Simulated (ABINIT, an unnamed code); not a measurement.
# Sr2MgWO6 (Fm-3m): one start, several treatments of the self-energy

How much does the gap of Sr2MgWO6 (Fm-3m) depend on the approximation to the self-energy?

Program: ABINIT 10.8.3. Level of theory: LDA and many-body steps on it, plane waves. Results are calculated unless marked as measured.

Most raw output is cut from this account.

**1. The structure**

Symmetry: Fm-3m, No. 225, cubic system. The conventional cell has a = 8.029 Å, b = 8.029 Å, c = 8.029 Å, α = 90.00°, β = 90.00°, γ = 90.00°. Sr has 12 O at 2.84 Å nearest. Nearest to Mg lie 6 O at 2.07 Å. W has 6 O at 1.95 Å nearest. Nearest to O lie 1 W at 1.95 Å and 1 Mg at 2.07 Å and 4 Sr at 2.84 Å. Farther neighbours and most contacts between anions are not listed.

The cell and positions are those that the Materials Project relaxed with its own functionals (PBE, PBE+U or r2SCAN), kept fixed. Spin-orbit coupling is left out unless a step names it.

**2. Empty states on the mesh, 2×2×2 mesh, 274 bands**

This step: ABINIT 10.8.3; DFT, LDA, plane waves, norm-conserving pseudopotentials.

The sums over transitions need many empty states on a uniform mesh; this step solves for them.

Contents of run.abi:

```
acell 3*1.0 Angstrom
rprim 
  0.000000000000 4.014636000000 4.014636000000
  4.014636000000 0.000000000000 4.014636000000
  4.014636000000 4.014636000000 0.000000000000
ntypat 4
znucl 38 12 74 8
natom 10
typat 1 1 2 3 4 4 4 4 4 4
xred 
  0.250000000000 0.250000000000 0.250000000000
  0.750000000000 0.750000000000 0.750000000000
  0.500000000000 0.500000000000 0.500000000000
  0.000000000000 -0.000000000000 0.000000000000
  0.757321000000 0.242679000000 0.757321000000
  0.242679000000 0.242679000000 0.757321000000
  0.757321000000 0.757321000000 0.242679000000
  0.757321000000 0.242679000000 0.242679000000
  0.242679000000 0.757321000000 0.242679000000
  0.242679000000 0.757321000000 0.757321000000
pp_dirpath "pseudos"
pseudos "Sr.upf, Mg.upf, W.upf, O.upf"
ecut 38
ngkpt 2 2 2
nshiftk 1
shiftk 0 0 0
kptopt 1
chksymbreak 0
iscf -2
irdden 1
istwfk *1
nband 274
nbdbuf 24
tolwfr 1e-09
nstep 60
prtvol 0
indata_prefix "in"
outdata_prefix "out"
tmpdata_prefix "tmp"
```

Run with:

```
> OMP_NUM_THREADS=1 mpirun -n 4 abinit run.abi > log
```

Run time: 4.6 min. Hardware: 4 MPI ranks of Arm Neoverse N1, shared host; peak memory 0.48 GiB.

Numbers from this step:

* gap: 2.654 eV
* k of the valence top: 0, 0, 0
* k of the conduction bottom: 0.5, 0.5, 0
* least direct gap: 2.731 eV
* k points computed: 3
* lowest point of the top converged band, above the valence top: 71.2669 eV

On this mesh the gap is 2.654 eV.

The density comes from a self-consistent run that is not shown.

**3. Screening, 2×2×2 mesh, 125 bands, screening to 114.3 eV**

The RPA dielectric matrix is built and inverted for each q.

This step: RPA screening on LDA, plane waves, norm-conserving pseudopotentials.

Changes to run.abi since step 2:

```diff
@@ -28,10 +28,11 @@
 chksymbreak 0
-iscf -2
-irdden 1
 istwfk *1
-nband 274
-nbdbuf 24
-tolwfr 1e-09
-nstep 60
-prtvol 0
+occopt 1
+irdwfk 1
+optdriver 3
+nband 125
+ecuteps 4.2
+inclvkb 2
+awtr 1
+symchi 1
 indata_prefix "in"
```

It took 80 s on 4 MPI ranks; peak memory 2 GiB.

Numbers from this step:

| Item | Value |
| --- | --- |
| ε∞ with local fields, on this mesh, along the program's q direction | 5.112 |
| the same without local fields | 6.255 |
| plasma frequency | 29.20 eV |
| plane waves in the screening matrix | 339 |

Local fields lower ε∞ by 18 %. On a Γ-centred mesh this coarse the value itself is usually too large, while a short band sum pulls it down.

**4. G0W0, Godby-Needs plasmon pole**

The self-energy is evaluated for the states that the input lists, and the levels follow from it, in one-shot runs by the linearised quasiparticle equation.

This step: G0W0 on LDA, plane waves, norm-conserving pseudopotentials.

Changes to run.abi since step 3:

```diff
@@ -31,8 +31,17 @@
 irdwfk 1
-optdriver 3
+optdriver 4
 nband 125
+gwcalctyp 0
+ecutsigx 38
+symsigma 1
+nkptgw 2
+kptgw 
+  0.0000000000 0.0000000000 0.0000000000
+  0.5000000000 0.5000000000 0.0000000000
+bdgw 
+  38 43
+  38 43
 ecuteps 4.2
-inclvkb 2
-awtr 1
-symchi 1
+irdscr 1
+ppmodel 1
 indata_prefix "in"
```

Elapsed: 23 s, on 4 MPI ranks; peak memory 1.4 GiB.

This step gave:

- G0W0 gap on the points computed: 4.714 eV
- starting gap on the mesh: 2.654 eV
- k of the valence top: 0, 0, 0
- k of the conduction bottom: 0.5, 0.5, 0
- Z at the valence top: 0.78
- Z at the conduction bottom: 0.827
- least direct G0W0 gap on the computed points: 4.791 eV

The gap on the mesh goes from 2.65 eV to 4.71 eV, a correction of +2.06 eV.

**5. G0W0, von der Linden-Horsch plasmon pole**

Changes to run.abi since step 4:

```diff
@@ -45,3 +45,3 @@
 irdscr 1
-ppmodel 1
+ppmodel 3
 indata_prefix "in"
```

Elapsed: 15 s, on 4 MPI ranks; peak memory 1.4 GiB; 58 s of CPU time.

This step gave:

* G0W0 gap on the points computed: 4.834 eV
* starting gap on the mesh: 2.654 eV
* k of the valence top: 0, 0, 0
* k of the conduction bottom: 0.5, 0.5, 0
* Z at the valence top: 0.847
* Z at the conduction bottom: 0.881
* least direct G0W0 gap on the computed points: 4.919 eV

Against G0W0 in ABINIT (2×2×2 mesh, 125 bands, screening to 114.3 eV, Godby-Needs plasmon pole), the gap moves by +0.120 eV.

**6. G0W0, Hybertsen-Louie plasmon pole**

Changes to run.abi since step 5:

```diff
@@ -45,3 +45,3 @@
 irdscr 1
-ppmodel 3
+ppmodel 2
 indata_prefix "in"
```

It took 22 s on 4 MPI ranks; peak memory 1.3 GiB; 89 s of CPU time.

This step gave:

* G0W0 gap on the points computed: 5.244 eV
* starting gap on the mesh: 2.654 eV
* k of the valence top: 0, 0, 0
* k of the conduction bottom: 0.5, 0.5, 0
* least direct G0W0 gap on the computed points: 5.285 eV

Against G0W0 in ABINIT (2×2×2 mesh, 125 bands, screening to 114.3 eV, Godby-Needs plasmon pole), the gap moves by +0.530 eV.

**7. One-shot COHSEX**

This step: one-shot COHSEX on LDA, plane waves, norm-conserving pseudopotentials.

Changes to run.abi since step 6:

```diff
@@ -33,3 +33,3 @@
 nband 125
-gwcalctyp 0
+gwcalctyp 7
 ecutsigx 38
@@ -45,3 +45,2 @@
 irdscr 1
-ppmodel 2
 indata_prefix "in"
```

Wall time 10 s (4 MPI ranks); peak memory 1.2 GiB; 40 s of CPU time.

Numbers from this step:

```yaml
quasiparticle_gap_on_the_points_computed: 5.204 eV
starting_gap_on_the_mesh: 2.654 eV
k_of_the_valence_top: 0, 0, 0
k_of_the_conduction_bottom: 0.5, 0.5, 0
least_direct_quasiparticle_gap_on_the_computed_points: 5.28 eV
```

Against G0W0 in ABINIT (2×2×2 mesh, 125 bands, screening to 114.3 eV, Godby-Needs plasmon pole), the gap moves by +0.490 eV.

**8. One-shot Hartree-Fock**

This step: one-shot Hartree-Fock on LDA, plane waves, norm-conserving pseudopotentials.

Changes to run.abi since step 7:

```diff
@@ -32,4 +32,4 @@
 optdriver 4
-nband 125
-gwcalctyp 7
+nband 44
+gwcalctyp 5
 ecutsigx 38
@@ -43,4 +43,4 @@
   38 43
-ecuteps 4.2
-irdscr 1
+ixc_sigma 40
+fftgw 31
 indata_prefix "in"
```

The job ended after 9 s (4 MPI ranks; peak memory 1.1 GiB).

This step gave:

```
quasiparticle gap on the points computed              : 12.96 eV
starting gap on the mesh                              : 2.654 eV
k of the valence top                                  : 0, 0, 0
k of the conduction bottom                            : 0, 0, 0
least direct quasiparticle gap on the computed points : 12.96 eV
```

Against G0W0 in ABINIT (2×2×2 mesh, 125 bands, screening to 114.3 eV, Godby-Needs plasmon pole), the gap moves by +8.246 eV.

**9. Screening, 2×2×2 mesh, 125 bands, screening to 114.3 eV**

This step: RPA screening on LDA, plane waves, norm-conserving pseudopotentials.

Changes to run.abi since step 8:

```diff
@@ -31,16 +31,14 @@
 irdwfk 1
-optdriver 4
-nband 44
-gwcalctyp 5
-ecutsigx 38
-symsigma 1
-nkptgw 2
-kptgw 
-  0.0000000000 0.0000000000 0.0000000000
-  0.5000000000 0.5000000000 0.0000000000
-bdgw 
-  38 43
-  38 43
-ixc_sigma 40
-fftgw 31
+optdriver 3
+nband 125
+ecuteps 4.2
+inclvkb 2
+awtr 1
+symchi 1
+gwcalctyp 2
+nfreqre 16
+freqremax 40 eV
+nfreqim 8
+spmeth 1
+nomegasf 120
 indata_prefix "in"
```

Elapsed: 92 s, on 4 MPI ranks; peak memory 2.8 GiB; 6.1 min of CPU time.

Numbers from this step:

- ε∞ with local fields, on this mesh, along the program's q direction: 5.152
- the same without local fields: 6.319
- plasma frequency: 29.20 eV
- plane waves in the screening matrix: 339

**10. G0W0, contour deformation**

This step: G0W0 on LDA, plane waves, norm-conserving pseudopotentials.

Changes to run.abi since step 9:

```diff
@@ -31,14 +31,16 @@
 irdwfk 1
-optdriver 3
+optdriver 4
 nband 125
+gwcalctyp 2
+ecutsigx 38
+symsigma 1
+nkptgw 2
+kptgw 
+  0.0000000000 0.0000000000 0.0000000000
+  0.5000000000 0.5000000000 0.0000000000
+bdgw 
+  38 43
+  38 43
 ecuteps 4.2
-inclvkb 2
-awtr 1
-symchi 1
-gwcalctyp 2
-nfreqre 16
-freqremax 40 eV
-nfreqim 8
-spmeth 1
-nomegasf 120
+irdscr 1
 indata_prefix "in"
```

Wall time 18 s (4 MPI ranks); peak memory 1.6 GiB; 70 s of CPU time.

Numbers from this step:

```
G0W0 gap on the points computed              : 4.626 eV
starting gap on the mesh                     : 2.654 eV
k of the valence top                         : 0, 0, 0
k of the conduction bottom                   : 0.5, 0.5, 0
least direct G0W0 gap on the computed points : 4.691 eV
```

Against G0W0 in ABINIT (2×2×2 mesh, 125 bands, screening to 114.3 eV, Godby-Needs plasmon pole), the gap moves by −0.088 eV.

**11. The runs together**

Times are wall times on 4 MPI ranks of Arm Neoverse N1, shared host, good to a factor of about two. A run's time includes the screening step that it read.

| run | mesh | bands | screening cutoff (eV) | DFT gap (eV) | gap on the mesh (eV) | direct (eV) | ε∞ used | time |
| --- | --- | --- | --- | --- | --- | --- | --- | --- |
| G0W0, Godby-Needs plasmon pole | 2×2×2 | 125 | 114.3 | 2.654 | 4.714 | 4.791 | 5.11 | 1.7 min |
| G0W0, von der Linden-Horsch plasmon pole | 2×2×2 | 125 | 114.3 | 2.654 | 4.834 | 4.919 | 5.11 | 95 s |
| G0W0, Hybertsen-Louie plasmon pole | 2×2×2 | 125 | 114.3 | 2.654 | 5.244 | 5.285 | 5.11 | 1.7 min |
| one-shot COHSEX | 2×2×2 | 125 | 114.3 | 2.654 | 5.204 | 5.280 | 5.11 | 90 s |
| one-shot Hartree-Fock | 2×2×2 | - | - | 2.654 | 12.960 | 12.960 | - | 9 s |
| G0W0, contour deformation | 2×2×2 | 125 | 114.3 | 2.654 | 4.626 | 4.691 | 5.15 | 1.8 min |

**12. Outcome**

```
G0W0, Godby-Needs plasmon pole           : 4.714 eV
G0W0, von der Linden-Horsch plasmon pole : 4.834 eV
G0W0, Hybertsen-Louie plasmon pole       : 5.244 eV
one-shot COHSEX                          : 5.204 eV
one-shot Hartree-Fock                    : 12.960 eV
G0W0, contour deformation                : 4.626 eV
known limits                             : not at the basis limit; no spin-orbit coupling; coarse k mesh
```

**Reading.** G0W0, von der Linden-Horsch plasmon pole: +0.120 eV against G0W0, Godby-Needs plasmon pole. G0W0, Hybertsen-Louie plasmon pole: +0.530 eV against G0W0, Godby-Needs plasmon pole. One-shot COHSEX: +0.490 eV against G0W0, Godby-Needs plasmon pole. One-shot Hartree-Fock: +8.246 eV against G0W0, Godby-Needs plasmon pole. G0W0, contour deformation: −0.088 eV against G0W0, Godby-Needs plasmon pole. Bare exchange alone opens the gap to 12.96 eV; against G0W0, correlation takes back 8.25 eV. Bands and cutoff are finite, so the gap is not at the basis limit. The miss can reach some tenths of an eV and take either sign; the mesh is an error of its own. In the G0W0 runs levels were corrected at 2 k points alone, so a gap called «on the mesh» is the least over those, and an edge elsewhere would be missed. The 2×2×2 mesh is coarse for this cell, which bears on the long-range parts of exchange and screening. The many-body steps are scalar-relativistic: spin-orbit coupling is not in them.

[Paths, hosts, dates, memory and timing lines, banners, echoed tables and standing remarks are left out of the program output.]

[Logs are printed without paths, hosts, clocks, repeated set-up lines and the standing remarks that a program may print on its own settings, such as how far it seeks lower states.]

[Runs of the session that timed out or met a known fault of the program may be left out.]

[Hosts, paths, dates, database ids (printed as entryN), source tags and the programs' standing remarks are cut or masked in the printed files.]

[G0W0 gaps are taken among the corrected bands and points alone; a level outside them can change the order at an edge.]

[Where the unnamed code stands beside ABINIT at settings called matched, ABINIT's density can come from a denser mesh and the files from another edition; pairs whose starting gaps differed by over 0.03 eV were left out, so agreement reads better than it is.]
